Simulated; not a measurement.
**Mo_C (−1) in a 128-atom cell of C (Fd-3m)**

How does the lattice of C (Fd-3m) respond to Mo_C at charge −1, and which states lie at the filling edge? The model is a cell of 128 host atoms with 1 C taken out and 1 Mo put in.

Method: plane-wave PAW DFT, PBEsol; relaxation and single points of a defect supercell at fixed charge in a uniform background.

## (1) The starting structure

The cell holds 128 atoms: 127 C and 1 Mo. Cell: a = 10.052 Å, b = 10.052 Å, c = 10.052 Å, α = 60.0°, β = 60.0°, γ = 60.0°. It derives from C (space group Fd-3m). Nearest the centre at fractional (0.500, 0.500, 0.500): Mo85 at 0.00 Å, C86 at 1.54 Å, C54 at 1.54 Å, C78 at 1.54 Å, C84 at 1.54 Å, C53 at 2.51 Å, C55 at 2.51 Å, C83 at 2.51 Å. The cell carries charge −1.

Screening for the image-charge correction: ε∞ = 5.87, ε0 = 5.87, from a response run on this crystal (DFPT, PBEsol) at that run's own cell.

The cell's shortest repeat is 10.1 Å.

Spin is on, and the cell's moment is fixed at 1 μB.

## (2) Geometry, PBEsol

Each atom starts 0.05 Å or so off its site in a random direction: a symmetric start keeps its symmetry, and would miss off-centre moves and Jahn–Teller distortions. Forces are taken at one point at (¼, ¼, ¼). The cell holds 1 electron more than the neutral one, with a uniform background that keeps it neutral on the whole. The electron count is odd, so at least one spin is unpaired; this run locks the moment at 1 μB.

A first try with fixed occupations did not converge (112 cycles in all, 5.1 min). This run has a Fermi–Dirac width of 0.01 eV.

qm1_M1.relax_smeared/input.yaml

```yaml
crystal:
  lattice:
    - [0.0, 7.10752372, 7.10752372]
    - [7.10752372, 0.0, 7.10752372]
    - [7.10752372, 7.10752372, 0.0]
  atoms:
    - { symbol: C, position: [0.0, 0.0, 0.0] }
    - { symbol: C, position: [0.0625, 0.0625, 0.0625] }
[... 19 atom lines left out ...]
    - { symbol: C, position: [0.0625, 0.5625, 0.5625] }
[... 1 atom line left out ...]
    - { symbol: C, position: [0.0625, 0.5625, 0.8125] }
[... 21 atom lines left out ...]
    - { symbol: C, position: [0.3125, 0.3125, 0.5625] }
    - { symbol: C, position: [0.25, 0.25, 0.75] }
    - { symbol: C, position: [0.3125, 0.3125, 0.8125] }
[... 3 atom lines left out ...]
    - { symbol: C, position: [0.3125, 0.5625, 0.3125] }
    - { symbol: C, position: [0.25, 0.5, 0.5] }
    - { symbol: C, position: [0.3125, 0.5625, 0.5625] }
    - { symbol: C, position: [0.25, 0.5, 0.75] }
    - { symbol: C, position: [0.3125, 0.5625, 0.8125] }
[... 2 atom lines left out ...]
    - { symbol: C, position: [0.25, 0.75, 0.25] }
    - { symbol: C, position: [0.3125, 0.8125, 0.3125] }
    - { symbol: C, position: [0.25, 0.75, 0.5] }
    - { symbol: C, position: [0.3125, 0.8125, 0.5625] }
    - { symbol: C, position: [0.25, 0.75, 0.75] }
[... 6 atom lines left out ...]
    - { symbol: C, position: [0.5625, 0.0625, 0.5625] }
[... 1 atom line left out ...]
    - { symbol: C, position: [0.5625, 0.0625, 0.8125] }
[... 3 atom lines left out ...]
    - { symbol: C, position: [0.5625, 0.3125, 0.3125] }
    - { symbol: C, position: [0.5, 0.25, 0.5] }
    - { symbol: C, position: [0.5625, 0.3125, 0.5625] }
    - { symbol: C, position: [0.5, 0.25, 0.75] }
    - { symbol: C, position: [0.5625, 0.3125, 0.8125] }
[... 1 atom line left out ...]
    - { symbol: C, position: [0.5625, 0.5625, 0.0625] }
    - { symbol: C, position: [0.5, 0.5, 0.25] }
    - { symbol: C, position: [0.5625, 0.5625, 0.3125] }
    - { symbol: Mo, position: [0.5, 0.5, 0.5] }
    - { symbol: C, position: [0.5625, 0.5625, 0.5625] }
    - { symbol: C, position: [0.5, 0.5, 0.75] }
    - { symbol: C, position: [0.5625, 0.5625, 0.8125] }
[... 1 atom line left out ...]
    - { symbol: C, position: [0.5625, 0.8125, 0.0625] }
    - { symbol: C, position: [0.5, 0.75, 0.25] }
    - { symbol: C, position: [0.5625, 0.8125, 0.3125] }
    - { symbol: C, position: [0.5, 0.75, 0.5] }
    - { symbol: C, position: [0.5625, 0.8125, 0.5625] }
[... 7 atom lines left out ...]
    - { symbol: C, position: [0.8125, 0.0625, 0.5625] }
[... 4 atom lines left out ...]
    - { symbol: C, position: [0.75, 0.25, 0.25] }
    - { symbol: C, position: [0.8125, 0.3125, 0.3125] }
    - { symbol: C, position: [0.75, 0.25, 0.5] }
    - { symbol: C, position: [0.8125, 0.3125, 0.5625] }
    - { symbol: C, position: [0.75, 0.25, 0.75] }
[... 2 atom lines left out ...]
    - { symbol: C, position: [0.8125, 0.5625, 0.0625] }
    - { symbol: C, position: [0.75, 0.5, 0.25] }
    - { symbol: C, position: [0.8125, 0.5625, 0.3125] }
    - { symbol: C, position: [0.75, 0.5, 0.5] }
[... 5 atom lines left out ...]
    - { symbol: C, position: [0.75, 0.75, 0.25] }
[... 4 atom lines left out ...]
    - { symbol: C, position: [0.8125, 0.8125, 0.8125] }
  host:
    repeats: [4, 4, 4]
    atoms:
      - { symbol: C, position: [0.0, 0.0, 0.0] }
      - { symbol: C, position: [0.25, 0.25, 0.25] }
total_charge: -1
basis:
  ecutwfc: 420
  xc_grid: 2
hamiltonian:
  xc: pbesol
  pseudopotentials: { kind: paw, paw: { folder: soft_1 }, xc_functional: pbe }
kpoints:
  mp_grid: { grid: [1, 1, 1], shift: [0.25, 0.25, 0.25] }
magnetization:
  spin_polarized: true
  initial_magnetization: 1
  spin_locking: { lock_magnetization: hard }
scf:
  occupations: { method: fermi_dirac, width: 0.01 }
  max_iter: 100
output:
  forces: true
  charged_corrections:
    epsilon: 5.87
    static_epsilon: 5.87
    defect_position: [0.5, 0.5, 0.5]
relax:
  f_tol: 0.02
  max_steps: 80
  random_displacement: { amplitude: 0.05, seed: 6423 }
checkpoint:
  write: "../qm1_M1.relax_smeared.run"
  compress: false
  write_wavefunctions: true
  write_every: 100000
```

Command:

```bash
$ dft run input.yaml --threads 4 --pin off --max-ram 7536MiB --backend cpu --events-out ev --progress --plain --runs-dir out
```

Numbers of over 12 decimals in the logs are rounded to 6 here.

Output:

```text
[... repeated set-up lines and file paths are left out, and long positions are rounded to six places ...]
Engine: dft, aarch64-unknown-linux-gnu
Pseudopotentials: kind: paw
Pseudopotential: C, paw, valence charge 4, recommended cutoff 420 eV (normal), soft_1/C.paw
Pseudopotential: Mo, paw, valence charge 14, recommended cutoff 420 eV (normal), soft_1/Mo.paw
Functional definition: PBEsol
  exchange = pbesol_x
  correlation = pbesol_c
Crystal: 128 atoms, lattice volume = 718.100 Å³
Basis set: ecut = 420 eV, 14163 PW (Γ), exchange–correlation on 144×144×144 points (8 copies of the dense FFT grid, shifted against one another)
Bands: 390, of which v1, the nominal top of the filled ones, is band 262 counted from 1 (261 counted from 0)
Symmetry: 1 space group operations
k-points: 1
Non-local potential: C, projectors of the file, l = 0: 2, l = 1: 2, l = 2: 1
Non-local potential: Mo, projectors of the file, l = 0: 3, l = 1: 2, l = 2: 2, l = 3: 1
PAW form: soft (Blöchl's): semilocal exchange-correlation on the pseudo side does not see the compensation charge
PAW frozen core: C, regenerated for the run's functional, and the local potential with it (the file was generated under x = pbe(κ = 0.804, μ = 0.219515), c = pbe(β = 0.066725))
PAW frozen core: Mo, regenerated for the run's functional, and the local potential with it (the file was generated under x = pbe(κ = 0.804, μ = 0.219515), c = pbe(β = 0.066725))
PAW one-centre angular grid: C, 110 points (default); XC on 64 Gauss nodes
PAW one-centre angular grid: Mo, 590 points (default); XC on 64 Gauss nodes
Initial density: superposition of atomic densities (chi_scale 0.1, normalization cell, long waves kept (reshape's long-wave potential 0.16 eV rms))
Starting moments: Σ|m| = 1 μB on 128 of 128 sites
Initial wavefunctions: pseudopotential atomic-orbital guess
Functional: x = pbesol(κ = 0.804, μ = 0.123457), c = pbesol(β = 0.046)
SCF iter   1: F=—  HF=-36218.199835 eV  |F-HF|=—  |Δ(HF+E_count)|=         —  Δρ=7.30e-2 (↑7.30e-2 ↓7.24e-2)  dr2=1.41e2  dr2_m=9.63e-3  M=1.000 μB ∫|m|=1.001 μB  β_m=0.30  ethr=3.10e-3  ⟨swp⟩=6.0  Hψ=3088  notcnv=0  defer=210
preconditioner: auto → Resta (q_TF=auto, 2.588 Å⁻¹)  ε∞=4.4  [insulator: Δε(μ)=0.126 eV  Ē_g=17.072 eV  σ=0.010 eV  W_gap=1.00  n_scr=180 (ndim 8)  ℏωp=31.4 eV  f_vac=0.000  D(μ)=0.37/eV (n_scr^D=0)  ε∞_Penn≈4.4]
spin=Collinear: Resta preconditioning applied to the charge; magnetization (m = ρ↑ − ρ↓) channel mixes plain (no charge-response kernel on spin).
SCF iter   2: F=—  HF=-36195.045118 eV  |F-HF|=—  |Δ(HF+E_count)|=    2.32e1  Δρ=5.21e-2 (↑5.20e-2 ↓5.21e-2)  dr2=5.93e1  dr2_m=1.20e-1  M=1.000 μB ∫|m|=1.012 μB  β_m=0.60  ethr=3.10e-3  ⟨swp⟩=3.0  Hψ=1499  notcnv=0  defer=238
SCF iter   3: F=—  HF=-36173.912537 eV  |F-HF|=—  |Δ(HF+E_count)|=    2.11e1  Δρ=1.23e-2 (↑1.17e-2 ↓1.23e-2)  dr2=3.46e0  dr2_m=3.62e-2  M=1.000 μB ∫|m|=1.136 μB  β_m=0.69  ethr=3.10e-3  ⟨swp⟩=2.5  Hψ=1437  notcnv=0  defer=238
SCF iter   4: F=—  HF=-36173.119006 eV  |F-HF|=—  |Δ(HF+E_count)|=   7.94e-1  Δρ=3.27e-3 (↑3.27e-3 ↓3.10e-3)  dr2=6.82e-1  dr2_m=5.00e-3  M=1.000 μB ∫|m|=1.114 μB  β_m=0.77  ethr=6.62e-4  ⟨swp⟩=2.5  Hψ=1439  notcnv=0  defer=238
SCF iter   5: F=—  HF=-36173.097458 eV  |F-HF|=—  |Δ(HF+E_count)|=   2.15e-2  Δρ=1.21e-3 (↑8.95e-4 ↓1.21e-3)  dr2=1.43e-1  dr2_m=6.83e-4  M=1.000 μB ∫|m|=1.089 μB  β_m=0.82  ethr=1.30e-4  ⟨swp⟩=3.5  Hψ=861  notcnv=0  defer=238
SCF iter   6: F=—  HF=-36173.073751 eV  |F-HF|=—  |Δ(HF+E_count)|=   2.37e-2  Δρ=1.33e-3 (↑4.34e-4 ↓1.33e-3)  dr2=1.72e-2  dr2_m=2.62e-3  M=1.000 μB ∫|m|=1.085 μB  β_m=0.80  ethr=2.72e-5  ⟨swp⟩=3.0  Hψ=1038  notcnv=0  defer=238
SCF iter   7: F=—  HF=-36173.071527 eV  |F-HF|=—  |Δ(HF+E_count)|=   2.22e-3  Δρ=6.76e-4 (↑1.77e-4 ↓6.76e-4)  dr2=4.17e-3  dr2_m=6.58e-4  M=1.000 μB ∫|m|=1.085 μB  β_m=0.73  ethr=3.29e-6  ⟨swp⟩=2.5  Hψ=1085  notcnv=0  defer=238
SCF iter   8: F=—  HF=-36173.070273 eV  |F-HF|=—  |Δ(HF+E_count)|=   1.25e-3  Δρ=1.10e-4 (↑5.87e-5 ↓1.10e-4)  dr2=1.34e-4  dr2_m=1.98e-5  M=1.000 μB ∫|m|=1.087 μB  β_m=0.73  ethr=7.98e-7  ⟨swp⟩=2.5  Hψ=1067  notcnv=0  defer=238
SCF iter   9: F=—  HF=-36173.070264 eV  |F-HF|=—  |Δ(HF+E_count)|=   9.72e-6  Δρ=2.98e-5 (↑1.80e-5 ↓2.98e-5)  dr2=6.57e-6  dr2_m=1.56e-6  M=1.000 μB ∫|m|=1.088 μB  β_m=0.84  ethr=1.91e-9  ⟨swp⟩=2.0  Hψ=2379  notcnv=0
SCF iter  10: F=—  HF=-36173.070266 eV  |F-HF|=—  |Δ(HF+E_count)|=   2.45e-6  Δρ=1.81e-5 (↑6.09e-6 ↓1.81e-5)  dr2=2.52e-6  dr2_m=5.27e-7  M=1.000 μB ∫|m|=1.089 μB  β_m=0.80  ethr=1.26e-9  ⟨swp⟩=3.5  Hψ=1837  notcnv=0
SCF iter  11: F=—  HF=-36173.070266 eV  |F-HF|=—  |Δ(HF+E_count)|=   1.50e-7  Δρ=6.33e-6 (↑1.34e-6 ↓6.33e-6)  dr2=2.08e-7  dr2_m=7.05e-8  M=1.000 μB ∫|m|=1.089 μB  β_m=0.90  ethr=4.81e-10  ⟨swp⟩=3.5  Hψ=1589  notcnv=0
SCF iter  12: F=-36173.070266 eV  HF=-36173.070266 eV  |F-HF|=1.40e-8  |Δ(HF+E_count)|=   1.15e-8  Δρ=2.39e-6 (↑5.85e-7 ↓2.39e-6)  dr2=3.30e-8  dr2_m=9.48e-9  M=1.000 μB ∫|m|=1.089 μB  ethr=3.97e-11  ⟨swp⟩=2.5  Hψ=1313  notcnv=0
SCF 1 converged in 12 iterations: F = -36173.070266 eV  dr2 = 3.30e-8
  greatest PAW one-centre occupation: 1.014 electrons in one spin orbital (limit 2), on the Mo atom at site 84 (counted from 0), in its partial waves of l = 1
relax step   1: F+E_penalty+E_count = -36173.07026595 eV  Δ(F+E_penalty+E_count) = +0.000e0 eV  max|allowed force component| = 1.607e1 eV/Å  Δτ_max = 0.0000 Å  (12 SCF iters, dr2 threshold 1.00e-5 eV, accepted)
[... the SCF cycles and remarks between the steps are left out from here to the last step ...]
relax step   2: F+E_penalty+E_count = -36188.67036034 eV  Δ(F+E_penalty+E_count) = -1.560e1 eV  max|allowed force component| = 6.368e0 eV/Å  Δτ_max = 0.1948 Å  (12 SCF iters, dr2 threshold 1.00e-4 eV, accepted)
relax step   3: F+E_penalty+E_count = -36191.66279931 eV  Δ(F+E_penalty+E_count) = -2.992e0 eV  max|allowed force component| = 2.879e-1 eV/Å  Δτ_max = 0.1329 Å  (9 SCF iters, dr2 threshold 1.00e-4 eV, accepted)
relax step   4: F+E_penalty+E_count = -36191.67871881 eV  Δ(F+E_penalty+E_count) = -1.592e-2 eV  max|allowed force component| = 5.058e-2 eV/Å  Δτ_max = 0.0088 Å  (7 SCF iters, dr2 threshold 5.18e-6 eV, accepted)
relax step   5: F+E_penalty+E_count = -36191.67950367 eV  Δ(F+E_penalty+E_count) = -7.849e-4 eV  max|allowed force component| = 3.461e-2 eV/Å  Δτ_max = 0.0021 Å  (8 SCF iters, accepted)
relax step   6: F+E_penalty+E_count = -36191.67964279 eV  Δ(F+E_penalty+E_count) = -1.391e-4 eV  max|allowed force component| = 1.472e-2 eV/Å  Δτ_max = 0.0019 Å  (8 SCF iters, accepted)
relax step   7: F+E_penalty+E_count = -36191.67966888 eV  Δ(F+E_penalty+E_count) = -2.609e-5 eV  max|allowed force component| = 5.536e-3 eV/Å  Δτ_max = 0.0011 Å  (7 SCF iters, accepted)
SCF iter   1: F=—  HF=-36191.679676 eV  |F-HF|=—  |Δ(HF+E_count)|=         —  Δρ=2.64e-5 (↑2.22e-5 ↓2.64e-5)  dr2=6.53e-6  dr2_m=1.04e-6  M=1.000 μB ∫|m|=1.124 μB  β_m=0.30  ethr=1.30e-8  ⟨swp⟩=5.0  Hψ=1803  notcnv=0  defer=244
SCF iter   2: F=—  HF=-36191.679675 eV  |F-HF|=—  |Δ(HF+E_count)|=   5.87e-7  Δρ=1.81e-5 (↑1.54e-5 ↓1.81e-5)  dr2=2.68e-6  dr2_m=5.31e-7  M=1.000 μB ∫|m|=1.124 μB  β_m=0.58  ethr=1.25e-9  ⟨swp⟩=2.0  Hψ=1419  notcnv=0  defer=244
iter 3 did not close the SCF: its close was put off for a magnetic moment that had not settled (scf_convergence_deferred on its scf_iter line)
SCF iter   3: F=-36191.679675 eV  HF=-36191.679675 eV  |F-HF|=3.64e-11  |Δ(HF+E_count)|=   1.26e-7  Δρ=3.96e-6 (↑2.60e-6 ↓3.96e-6)  dr2=8.62e-8  dr2_m=3.14e-8  M=1.000 μB ∫|m|=1.124 μB  β_m=0.66  ethr=1.91e-11  ⟨swp⟩=3.0  Hψ=2386  notcnv=0
iter 4 did not close the SCF: its close was put off for a magnetic moment that had not settled (scf_convergence_deferred on its scf_iter line)
SCF iter   4: F=-36191.679675 eV  HF=-36191.679675 eV  |F-HF|=1.34e-9  |Δ(HF+E_count)|=   1.87e-8  Δρ=7.69e-7 (↑5.37e-7 ↓7.69e-7)  dr2=5.63e-9  dr2_m=1.31e-9  M=1.000 μB ∫|m|=1.124 μB  β_m=0.74  ethr=1.65e-11  ⟨swp⟩=2.0  Hψ=2113  notcnv=0
iter 5 did not close the SCF: its close was put off for a magnetic moment that had not settled (scf_convergence_deferred on its scf_iter line)
SCF iter   5: F=-36191.679675 eV  HF=-36191.679675 eV  |F-HF|=2.43e-9  |Δ(HF+E_count)|=   1.55e-9  Δρ=8.36e-7 (↑2.48e-7 ↓8.36e-7)  dr2=5.07e-9  dr2_m=1.25e-9  M=1.000 μB ∫|m|=1.124 μB  β_m=0.74  ethr=1.08e-12  ⟨swp⟩=1.0  Hψ=1858  notcnv=0
SCF iter   6: F=-36191.679675 eV  HF=-36191.679675 eV  |F-HF|=1.38e-10  |Δ(HF+E_count)|=  1.02e-10  Δρ=3.95e-7 (↑5.70e-8 ↓3.95e-7)  dr2=6.92e-10  dr2_m=2.92e-10  M=1.000 μB ∫|m|=1.124 μB  ethr=1.00e-12  ⟨swp⟩=1.0  Hψ=1850  notcnv=0
SCF 8 converged in 6 iterations: F = -36191.679675 eV  dr2 = 6.92e-10
relax step   8: F+E_penalty+E_count = -36191.67967526 eV  Δ(F+E_penalty+E_count) = -6.371e-6 eV  max|allowed force component| = 1.756e-3 eV/Å  Δτ_max = 0.0007 Å  (6 SCF iters, accepted)
NSCF: frozen V_eff on 1 k-points
the band table was solved once a step of the walk had ended and its energy, with any forces and stress, was formed, with the checks that follow a solve (3400 applications of the Hamiltonian). They found nothing against the state; [...]
SCF converged after 6 iterations
Stability checked in part: among states of this total moment the steps that led to this state did not find it unstable. No probe was made; neither looks for a lower state of another moment (fixed_total_moment; see scf.lower_state_search)
Magnetization: 1.0000 μB (262.0000 up, 261.0000 down)
Absolute magnetization: 1.1249 μB (∫|ρ↑−ρ↓|, with the PAW one-centre terms)
Spin contamination: 0.0032 ħ² per cell (⟨S²⟩ above its minimum at these occupations)
Per-site moments (μB) at R_I (Å): [(1.6038142100336036e-8, 0.634496), (-3.685984321502669e-5, 0.634088), (-2.6563752158393515e-5, 0.634031), [... 125 left out ...]
Free energy (F): -36191.679675 eV
Harris-Foulkes:  -36191.679675 eV  (|F-HF|=1.38e-10)
Internal energy: -36191.679098 eV  (E = F + TS)
E sigma→0 (E₀):  -36191.679386 eV
Entropy (-TS):   -0.000578 eV (-0.005 meV/atom)
Fermi energy:    16.923362 (↑ 17.450837, ↓ 16.923362) eV
--- Per-component energies (eV) ---
  E_band       = 2330.965053
  E_kinetic    = 11963.210384
  E_local      = -8037.059533  (includes V_loc(G=0)·N_el)
  E_nonlocal   = 3087.868973
  E_hartree    = 2106.079882
  E_xc         = -6233.316177
  E_vxc        = -7726.763483  (∫ρ·V_xc dr)
  E_paw        = -15368.342060  (= ΣΔE_a)
  E_vpaw       = -1168.453723  (= ΣTr[D̂ρ^β])
  E_aug_tail   = 0.002664  (compensation charges beyond the density's cutoff)
  E_ewald      = -23713.012292
  E_core_change = 2.889062  (= ΣΔE_core)
  E_smearing   = -0.000578  (= −TS)
  E_closure    = -0.000000  (closes the sum)
  E_deformation_potential = -22.264215  (in the stress; not in F)
  Σ components = -36191.679675   (vs F -36191.679675, Δ=0.00e0)
--- Forces (eV/Å), atoms counted from 1 ---
  atom   1  C     -0.00020240    -0.00004597     0.00001593
  atom   2  C     -0.00002329    -0.00012840     0.00022612
  [... 50 atoms left out ...]
  atom  53  C      0.00073533    -0.00032080     0.00014783
  atom  54  C     -0.00100404     0.00099731    -0.00033538
  atom  55  C     -0.00053717    -0.00028999     0.00088046
  [... 5 atoms left out ...]
  atom  61  C      0.00044572    -0.00057507    -0.00020446
  [... 16 atoms left out ...]
  atom  78  C     -0.00035588     0.00009806     0.00005141
  atom  79  C      0.00022663    -0.00043495    -0.00007312
  [... 4 atoms left out ...]
  atom  84  C      0.00040050    -0.00104286    -0.00073592
  atom  85  Mo     0.00175548     0.00096432     0.00079623
  atom  86  C      0.00046828     0.00018344     0.00072254
  atom  87  C      0.00070523     0.00039701     0.00010703
  [... 41 atoms left out ...]
  max |Σ_I F_I| component: 4.15e-6 eV/Å
--- Charged-cell corrections in eV (Makov–Payne, q = -1.000 e, ε = 5.870) ---
  F (periodic)     = -36191.679675  (uncorrected; the corrections below are reported, never added to it)
  E_corr1          = +0.395605  (monopole, q²α_M/2εL)
  F Makov-Payne    = -36191.284070  (F + E_corr1; no measured alignment; for a localised charge, not one spread in a band: unchecked)
  no potential alignment in this run, which stands beside a crystal: run the host's input off dft write-host-input, and read the two finished runs by dft place-levels (neither reads a slab, a wire or a sheet, whose cell leaves a vacuum)
--- Band table (eV) ---
  k-point 0 ↑: bands = ["-43.3634", "-18.5597", "-17.9281", "-17.9123", [... 382 left out ...] "24.6652", "24.7857", "24.7919", "24.7973"]
  k-point 0 ↓: bands = ["-42.9171", "-17.7800", "-17.5965", "-17.5786", [... 382 left out ...] "24.6693", "24.7941", "24.7952", "24.8049"]
--- Relaxed structure (8 steps of the walk, 8 accepted, 0 SCFs on fresh bases) ---
  F+E_penalty+E_count = -36191.67967526 eV   max|allowed force component| = 1.756e-3 eV/Å
  atoms:
    - { symbol: C, position: [-0.000111, 0.000449, 1.0041869400451961e-5] }
    - { symbol: C, position: [0.062571, 0.062946, 0.062508] }
    [... 50 atoms left out ...]
    - { symbol: C, position: [0.244348, 0.501625, 0.501190] }
    - { symbol: C, position: [0.275634, 0.575741, 0.575299] }
    - { symbol: C, position: [0.242820, 0.502252, 0.754425] }
    [... 5 atoms left out ...]
    - { symbol: C, position: [0.242828, 0.754859, 0.501814] }
    [... 16 atoms left out ...]
    - { symbol: C, position: [0.575111, 0.274607, 0.575014] }
    - { symbol: C, position: [0.500818, 0.244915, 0.753400] }
    [... 4 atoms left out ...]
    - { symbol: C, position: [0.575121, 0.575452, 0.274169] }
    - { symbol: Mo, position: [0.501406, 0.499642, 0.499205] }
    - { symbol: C, position: [0.574355, 0.575966, 0.575525] }
    - { symbol: C, position: [0.500932, 0.502680, 0.754628] }
    [... 41 atoms left out ...]
```

Run time: 5.4 min. Hardware: 4 threads of Arm Neoverse V2, shared host; peak memory 3.4 GiB; 21 min of CPU time.

Relaxation path:

```
step  energy less that of the first step (eV)  largest force component (eV/Å)
   1                                   0.0000                         16.0697
   2                                 -15.6001                          6.3683
   3                                 -18.5925                          0.2879
   4                                 -18.6085                          0.0506
   5                                 -18.6092                          0.0346
   6                                 -18.6094                          0.0147
   7                                 -18.6094                          0.0055
   8                                 -18.6094                          0.0018
```

The atoms that moved most (Å, from the sites as typed, ahead of the random displacement, the mean shift of all atoms taken out):

```
atom      dx      dy      dz  length
 C78  -0.184   0.179  -0.183   0.315
 C84  -0.184  -0.183   0.179   0.315
 C86   0.185   0.177   0.177   0.311
 C54   0.182  -0.171  -0.171   0.302
 C77  -0.050   0.021  -0.043   0.069
 C83  -0.049  -0.043   0.021   0.069
 C93   0.048   0.023   0.040   0.067
 C87   0.048   0.040   0.023   0.067
```

The largest force component ends at 0.0018 eV/Å, within the tolerance of 0.02 eV/Å. The energy fell by 18.61 eV, counted from the randomly displaced start.

Neighbours of Mo85 at the end:

```
atom  distance (Å)
 C78         1.847
 C84         1.847
 C86         1.852
 C54         1.853
C117         2.554
 C79         2.558
 C91         2.558
C109         2.560
C115         2.561
 C53         2.564
 C83         2.573
 C77         2.574
 C87         2.580
 C93         2.581
 C61         2.582
 C55         2.582
```

(Part 1 of 2 ends here.)

[Logs are printed without paths, hosts, clocks, repeated set-up lines and the standing remarks that a program may print on its own settings, such as how far it seeks lower states.]

[Hosts, paths, dates, database ids (printed as entryN), source tags and the programs' standing remarks are cut or masked in the printed files.]

[A defect's name tells the site on which it was built; relaxed atoms can leave that site.]

[For some hosts the program warned that the k-mesh of the response run may be too coarse for force constants and the static dielectric constant; such warnings are not shown here.]
